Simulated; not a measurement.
# Computing U for Gd in GdAgGe, part 2 of 2

Aim: a Hubbard U for Gd in GdAgGe from linear response.

functionals named at each step; plane waves, collinear spin, no spin–orbit coupling.

So far. Step 4 (PBE, one cell): U on Gd is 5.26 eV, as a mean over unlike sites. All images of the site are shifted together here, so the value is not converged.

## 6. PBE, one cell

Level of this step: PBE with U on Gd f by linear response.

This input is changed on purpose, to see how the response run answers a poor choice.

input.yaml

```yaml
crystal:
  lattice:
    - [7.1654, 0.0, 0.0]
    - [-3.5827, 6.205418428, 0.0]
    - [0.0, 0.0, 4.2341]
  atoms:
    - { symbol: Gd, position: [0.41674, 0.0, 0.0], spin: 7.8 }
    - { symbol: Gd, position: [0.58326, 0.58326, 0.0], spin: 7.8 }
    - { symbol: Gd, position: [0.0, 0.41674, 0.0], spin: -7.8 }
    - { symbol: Ag, position: [0.75131, 0.0, 0.5] }
    - { symbol: Ag, position: [0.24869, 0.24869, 0.5] }
    - { symbol: Ag, position: [0.0, 0.75131, 0.5] }
    - { symbol: Ge, position: [0.666666667, 0.333333333, 0.5] }
    - { symbol: Ge, position: [0.333333333, 0.666666667, 0.5] }
    - { symbol: Ge, position: [0.0, 0.0, 0.0] }
magnetization:
  spin_polarized: true
kpoints:
  mp_grid: { grid: [6, 6, 9] }
hamiltonian:
  xc: pbe
  hubbard:
    sites: [{ species: Gd, l: f, u_eff: linear-response }]
    lr: { d_alpha: 0.0001, dr2_threshold: 1.0e-06 }
scf:
  occupations: { method: fermi_dirac, width: 0.1 }
  max_iter: 100
output:
  eigenvalues: true
```

Command:

```bash
dft run input.yaml --threads 4 --pin off --max-ram 9216MiB --backend cpu --events-out ev --progress --plain --runs-dir out
```

Numbers of over 12 decimals in the logs are rounded to 6 here.

The program printed:

```text
[...]
LR-U cycle 1: input U_eff = [0.000, 0.000, 0.000] eV
Crystal: 9 atoms, lattice volume = 188.266 Å³
Basis set: ecut = 420 eV, 3645 PW (Γ)
Bands: 106, of which v1, the nominal top of the filled ones, is band 77 counted from 1 (76 counted from 0)
Symmetry: 4 space group operations
[...]
k-points: 65 of 324 (time reversal used)
[...]
Starting moments: Σ|m| = 23.4 μB on 3 of 9 sites
[...]
SCF iter   1: F=—  HF=-63667.237596 eV  |F-HF|=—  |Δ(HF+E_count)|=         —  Δρ=1.90e-1 (↑1.90e-1 ↓1.81e-1)  dr2=3.72e2  dr2_m=1.09e1  M=5.197 μB ∫|m|=16.019 μB  β_m=0.30  ethr=1.00e-1  ⟨swp⟩=5.0  Hψ=34458  notcnv=0
[...]
SCF iter  17: F=-63659.166999 eV  HF=-63659.166999 eV  |F-HF|=1.04e-7  |Δ(HF+E_count)|=   1.42e-6  Δρ=1.06e-5 (↑1.06e-5 ↓9.65e-6)  dr2=4.99e-7  dr2_m=6.87e-8  M=7.023 μB ∫|m|=21.482 μB  ethr=6.57e-9  ⟨swp⟩=3.0  Hψ=31774  notcnv=0
Converged-ψ floor refinement (derivative, response, wavefunction or occupation consumer): ⟨swp⟩=4.0  Hψ=38252  notcnv=0
SCF 1 converged in 17 iterations: F = -63659.166999 eV  dr2 = 4.99e-7
[...]
Symmetry: 2 space group operations
k-points: 100 of 324 (time reversal used)
[...]
SCF 2 converged in 2 iterations: F = -63659.166287 eV  dr2 = 3.91e-7
[...]
SCF 3 converged in 2 iterations: F = -63659.167711 eV  dr2 = 3.82e-7
[...]
SCF 4 converged in 2 iterations: F = -63659.166288 eV  dr2 = 3.93e-7
[...]
SCF 5 converged in 2 iterations: F = -63659.167711 eV  dr2 = 3.84e-7
LR-U cycle 1: largest |computed − input| of the U and V asked for = 6.1059 eV
[...]
SCF 6 converged in 15 iterations: F = -63658.672668 eV  dr2 = 1.25e-8
SCF converged after 15 iterations
an eigenvalue changed by more than its tolerance at an iteration that met the thresholds in force, so the SCF went on 1 time: the last check found none over its tolerance
Magnetization: 7.0693 μB (80.0347 up, 72.9653 down)
Absolute magnetization: 21.9534 μB (∫|ρ↑−ρ↓|, with the PAW one-centre terms)
[...]
Per-site moments (μB) at R_I (Å): [(7.085629, 1.231770), (7.085629, 1.231770), (-7.115020, 1.231770), (-0.00795774, 1.131276), (-0.00795774, 1.131276), (-0.00516165, 1.131276), (-0.021004, 1.131276), (-0.021004, 1.131276), (-0.013205, 1.141462)]
Free energy (F): -63658.672668 eV
[...]
Internal energy: -63658.622375 eV  (E = F + TS)
E sigma→0 (E₀):  -63658.647522 eV
Entropy (-TS):   -0.050293 eV (-5.588 meV/atom)
Fermi energy:    14.690428 eV
[...]
--- Band table (eV; the first three rows and the last of 130) ---
  k-point 0 ↑: bands = [... 73 lower, 11.8258, 11.9324, 13.2948, 14.0906, 14.3546, 14.6164, 14.7983, 15.3083, ... 25 higher]
  k-point 1 ↑: bands = [... 73 lower, 11.9183, 12.0325, 13.2407, 13.3046, 14.5018, 14.5567, 14.7568, 15.0072, ... 25 higher]
  k-point 2 ↑: bands = [... 73 lower, 12.1612, 12.2455, 12.3769, 13.3395, 13.5221, 14.0794, 14.0884, 15.3220, ... 25 higher]
  k-point 64 ↓: bands = [... 73 lower, 15.4837, 15.9526, 16.1601, 16.7557, 16.9337, 17.2344, 17.3809, 17.4168, ... 25 higher]
Occupation matrices written to <dir>
```

Elapsed: 12 min, on 4 threads of Arm Neoverse V1, shared host; peak memory 3.7 GiB.

The SCF loop closed, but a setting was changed on purpose, so the numbers serve as a test and not as the result.

The fault put into the input: a tiny perturbation under a loose threshold.

It printed U = 6.04 eV for Gd.

## 7. PBE, shifted q-mesh 1×1×2

A mesh of wavevectors stands for a supercell in which the shifted site is farther from its images; shifted off q = 0, it leaves out the wavevector at which all images move together.

input.yaml, as its differences from that of step 6:

```diff
@@ -18,3 +18,3 @@
 kpoints:
-  mp_grid: { grid: [6, 6, 9] }
+  mp_grid: { grid: [6, 6, 8] }
 hamiltonian:
@@ -23,6 +23,5 @@
     sites: [{ species: Gd, l: f, u_eff: linear-response }]
-    lr: { d_alpha: 0.0001, dr2_threshold: 1.0e-06 }
+    lr: { qmesh: [1, 1, 2], qmesh_shift: [0.5, 0.5, 0.5] }
 scf:
   occupations: { method: fermi_dirac, width: 0.1 }
-  max_iter: 100
 output:
```

The program printed:

```text
Gd: projections on atomic orbitals take those of the free atom [Kr 4d10] 4f7 5s2 5p6 5d1 6s2, of charge +0.00 (hamiltonian.pseudopotentials.projection_atoms); the dataset's partial waves leave at most 2.5e-4 of an orbital's norm unspanned inside its sphere
Ag: projections on atomic orbitals take those of the free atom [Ar 3d10] 4s2 4p6 4d10 5s1, of charge +0.00 (hamiltonian.pseudopotentials.projection_atoms); the dataset's partial waves leave at most 1.2e-5 of an orbital's norm unspanned inside its sphere
Ge: projections on atomic orbitals take those of the free atom [Ar] 3d10 4s2 4p2, of charge +0.00 (hamiltonian.pseudopotentials.projection_atoms); the dataset's partial waves leave at most 1.2e-6 of an orbital's norm unspanned inside its sphere
Engine: dft, aarch64-unknown-linux-gnu
Pseudopotentials: kind: paw
Pseudopotential: Gd, paw, valence charge 18, recommended cutoff 420 eV (normal), Gd.paw
Pseudopotential: Ag, paw, valence charge 19, recommended cutoff 420 eV (normal), Ag.paw
Pseudopotential: Ge, paw, valence charge 14, recommended cutoff 420 eV (normal), Ge.paw
Functional definition: PBE
  parameter kappa = 0.804
  parameter beta = 0.066725
  exchange = pbe_x(kappa = kappa, mu = beta*pi^2/3)
  correlation = pbe_c(beta = beta)
davidson cushion auto → off  (block headroom 25 ≥ Hubbard manifold empty extent 10; pin scf.eigensolver.cushion to override)
LR-U cycle 1: input U_eff = [0.000, 0.000, 0.000] eV
Crystal: 9 atoms, lattice volume = 188.266 Å³
Basis set: ecut = 420 eV, 3645 PW (Γ)
Bands: 106, of which v1, the nominal top of the filled ones, is band 77 counted from 1 (76 counted from 0)
Symmetry: 4 space group operations
Space group: Amm2 (ITA 38), of the structure as read, at distance tolerance 5.7e-5 Å
[...]
SCF iter  21: F=—  HF=-63659.166649 eV  |F-HF|=—  |Δ(HF+E_count)|=  2.76e-10  Δρ=4.92e-7 (↑4.30e-7 ↓4.92e-7)  dr2=1.82e-9  dr2_m=2.95e-11  M=7.027 μB ∫|m|=21.483 μB  β_m=0.82  ethr=4.37e-12 (applied; sched 3.68e-12)  ⟨swp⟩=3.1  Hψ=32271  notcnv=0
SCF iter  22: F=—  HF=-63659.166649 eV  |F-HF|=—  |Δ(HF+E_count)|=  1.09e-10  Δρ=4.66e-7 (↑2.70e-7 ↓4.66e-7)  dr2=7.82e-10  dr2_m=6.16e-11  M=7.027 μB ∫|m|=21.483 μB  β_m=0.73  ethr=4.10e-12 (applied; sched 1.19e-12)  ⟨swp⟩=3.5  Hψ=29843  notcnv=0
SCF iter  23: F=—  HF=-63659.166649 eV  |F-HF|=—  |Δ(HF+E_count)|=  1.75e-10  Δρ=1.45e-7 (↑1.08e-7 ↓1.45e-7)  dr2=1.14e-10  dr2_m=3.46e-12  M=7.027 μB ∫|m|=21.483 μB  β_m=0.84  ethr=3.39e-12 (applied; sched 1.00e-12)  ⟨swp⟩=2.0  Hψ=25163  notcnv=0
SCF iter  24: F=—  HF=-63659.166649 eV  |F-HF|=—  |Δ(HF+E_count)|=    0.00e0  Δρ=7.43e-8 (↑7.43e-8 ↓6.82e-8)  dr2=3.21e-11  dr2_m=4.43e-12  M=7.027 μB ∫|m|=21.483 μB  β_m=0.64  ethr=3.39e-12 (applied; sched 1.00e-12)  ⟨swp⟩=2.0  Hψ=25163  notcnv=0
SCF iter  25: F=-63659.166649 eV  HF=-63659.166649 eV  |F-HF|=0.00e0  |Δ(HF+E_count)|=    0.00e0  Δρ=3.85e-8 (↑3.85e-8 ↓2.23e-8)  dr2=4.75e-12  dr2_m=5.79e-13  M=7.027 μB ∫|m|=21.483 μB  ethr=3.39e-12 (applied; sched 1.00e-12)  ⟨swp⟩=2.0  Hψ=25163  notcnv=0
SCF 1 converged in 25 iterations: F = -63659.166649 eV  dr2 = 4.75e-12
[...]
LR-U reference ψ shed before the perturbed-orbit SCFs — 0.76 GiB of wavefunction and exchange-operator storage released
NSCF: frozen V_eff on 65 k-points
NSCF: frozen V_eff on 320 k-points
DFPT response loops at q = (-0.5, -0.5, 0.25) (fractional): preconditioner auto → Kerker (q_TF=auto, 2.636 Å⁻¹) (partly filled bands, converged f_vac=0.000); β = 1.00, the filter's whole step (`scf.mixing.beta` (0.30) is not read by the response loops under this deck's `scf.mixing.preconditioner`; to damp them name `kerker` or `kerker_dos`, under which they read `scf.mixing.beta`, and type it under 1.00, their step now; both keys bind the ground state too); Broyden in place of MSR1
```

Elapsed: 10 min, on 4 threads; peak memory 8 GiB.

The run was stopped unfinished when the time set aside for it ran out, so what it printed is not taken as a result.

## 8. All values together

3 further runs (PBE, one cell, self-consistent, PBE, q-mesh 1×1×2, all-electron-atomic projectors and PBE, q-mesh 1×1×2, ortho-atomic projectors) did not converge, ran out of time or were refused, and are not shown.

| run | k-mesh | state of the response | U(Gd) (eV) | largest moment at that U (μB) | CPU time |
| --- | --- | --- | --- | --- | --- |
| PBE | 7×7×10 | - | 0 | 6.98 | 13 min |
| PBE, one cell | 5×5×7 | chosen order | 5.26 | 7.11 | 43 min |

## 9. Summary of results

| Item | Value |
| --- | --- |
| U(Gd) | 5.26 eV |

**Reading.** Linear response puts U for Gd in GdAgGe at 5.3 eV (PBE, one cell); no second recipe is at hand, so this account does not test its convergence. On one cell a shifted site acts on its own images, and only a mesh of wavevectors or a supercell can show how far that value is converged. Where the cell holds unlike sites of an element, U is their mean. The magnetic states on which the responses were measured: chosen order; 2 starts finished among the 2 run to choose the order.

[Logs and program files are shortened in this print: banners, set-up blocks, solver, clock and traceback lines can be left out without a mark of their own.]

[Logs are printed without paths, hosts, clocks, repeated set-up lines and the standing remarks that a program may print on its own settings, such as how far it seeks lower states.]

[Hosts, paths, dates, database ids (printed as entryN), source tags and the programs' standing remarks are cut or masked in the printed files.]

[Where a cell is said to come from a database of computed structures, the database is the Materials Project.]
